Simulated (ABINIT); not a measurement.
Ga2O3 (R-3c), treated twice.

```cif
data_structure
_symmetry_space_group_name_H-M 'P 1'
_symmetry_Int_Tables_number 1
_cell_length_a 5.3317
_cell_length_b 5.3317
_cell_length_c 5.3317
_cell_angle_alpha 55.894
_cell_angle_beta 55.894
_cell_angle_gamma 55.894
_cell_volume 96.97
loop_
_atom_site_label
_atom_site_type_symbol
_atom_site_fract_x
_atom_site_fract_y
_atom_site_fract_z
_atom_site_occupancy
Ga1 Ga 0.85559 0.85559 0.85559 1
Ga2 Ga 0.64441 0.64441 0.64441 1
Ga3 Ga 0.14441 0.14441 0.14441 1
Ga4 Ga 0.35559 0.35559 0.35559 1
O5 O 0.75000 0.44683 0.05317 1
O6 O 0.44683 0.05317 0.75000 1
O7 O 0.05317 0.75000 0.44683 1
O8 O 0.25000 0.55317 0.94683 1
O9 O 0.94683 0.25000 0.55317 1
O10 O 0.55317 0.94683 0.25000 1
```

The cell and positions are those that the Materials Project relaxed with its own functionals (PBE, PBE+U or r2SCAN), kept fixed. This is not the form that Ga2O3 usually takes at ambient conditions.

The first (ABINIT, G0W0 on PBE, norm-conserving files, 2×2×2 mesh, 211 bands, screening to 106.1 eV, Godby-Needs plasmon pole) moved the gap on the mesh from 2.96 eV to 4.22 eV.

What gap does the second give (ABINIT, G0W0 on PBE, norm-conserving files, 2×2×2 mesh, 211 bands, screening to 106.1 eV, contour deformation)?

4.19 eV, that is −0.03 eV from the first. These two treatments agree here; that need not hold for other pole counts or grids.

A denser mesh or path gives a starting gap of 2.82 eV: the GW mesh misses a band edge, so its gaps are not the fundamental one.

The 2×2×2 mesh is coarse for this cell, which bears on the long-range parts of exchange and screening.

Wall times in the study that this comes from, which may hold more runs than are used here (ABINIT, PBE, Ga2O3, 10 atoms, cutoff 45 Ha), on shared hosts:

| run | k-mesh | bands | screening cutoff | frequencies | hardware | wall time |
| --- | --- | --- | --- | --- | --- | --- |
| SCF | 4×4×4 | – | – | – | 8 MPI ranks of Arm Neoverse V2 | 71 s |
| states at fixed density | 2×2×2 | 231 | – | – | 4 MPI ranks × 2 threads of Arm Neoverse V2 | 59 s |
| screening | 2×2×2 | 211 | 3.9 Ha | plasmon pole | 8 MPI ranks of Arm Neoverse V2 | 68 s |
| G0W0 self-energy | 2×2×2 | 211 | 3.9 Ha | plasmon pole | 8 MPI ranks of Arm Neoverse V2 | 48 s |
| screening | 2×2×2 | 211 | 3.9 Ha | – | 8 MPI ranks of Arm Neoverse V2 | 72 s |
| G0W0 self-energy | 2×2×2 | 211 | 3.9 Ha | contour deformation | 8 MPI ranks of Arm Neoverse V2 | 39 s |

Each time is that of one step. Some steps read the files of earlier runs, which need not all be listed here.

[Paths, hosts, dates, memory and timing lines, banners, echoed tables and standing remarks are left out of the program output.]

[Logs are printed without paths, hosts, clocks, repeated set-up lines and the standing remarks that a program may print on its own settings, such as how far it seeks lower states.]

[Runs of the session that timed out or met a known fault of the program may be left out.]

[Hosts, paths, dates, database ids (printed as entryN), source tags and the programs' standing remarks are cut or masked in the printed files.]

[G0W0 gaps are taken among the corrected bands and points alone; a level outside them can change the order at an edge.]

[Where the unnamed code stands beside ABINIT at settings called matched, ABINIT's density can come from a denser mesh and the files from another edition; pairs whose starting gaps differed by over 0.03 eV were left out, so agreement reads better than it is.]
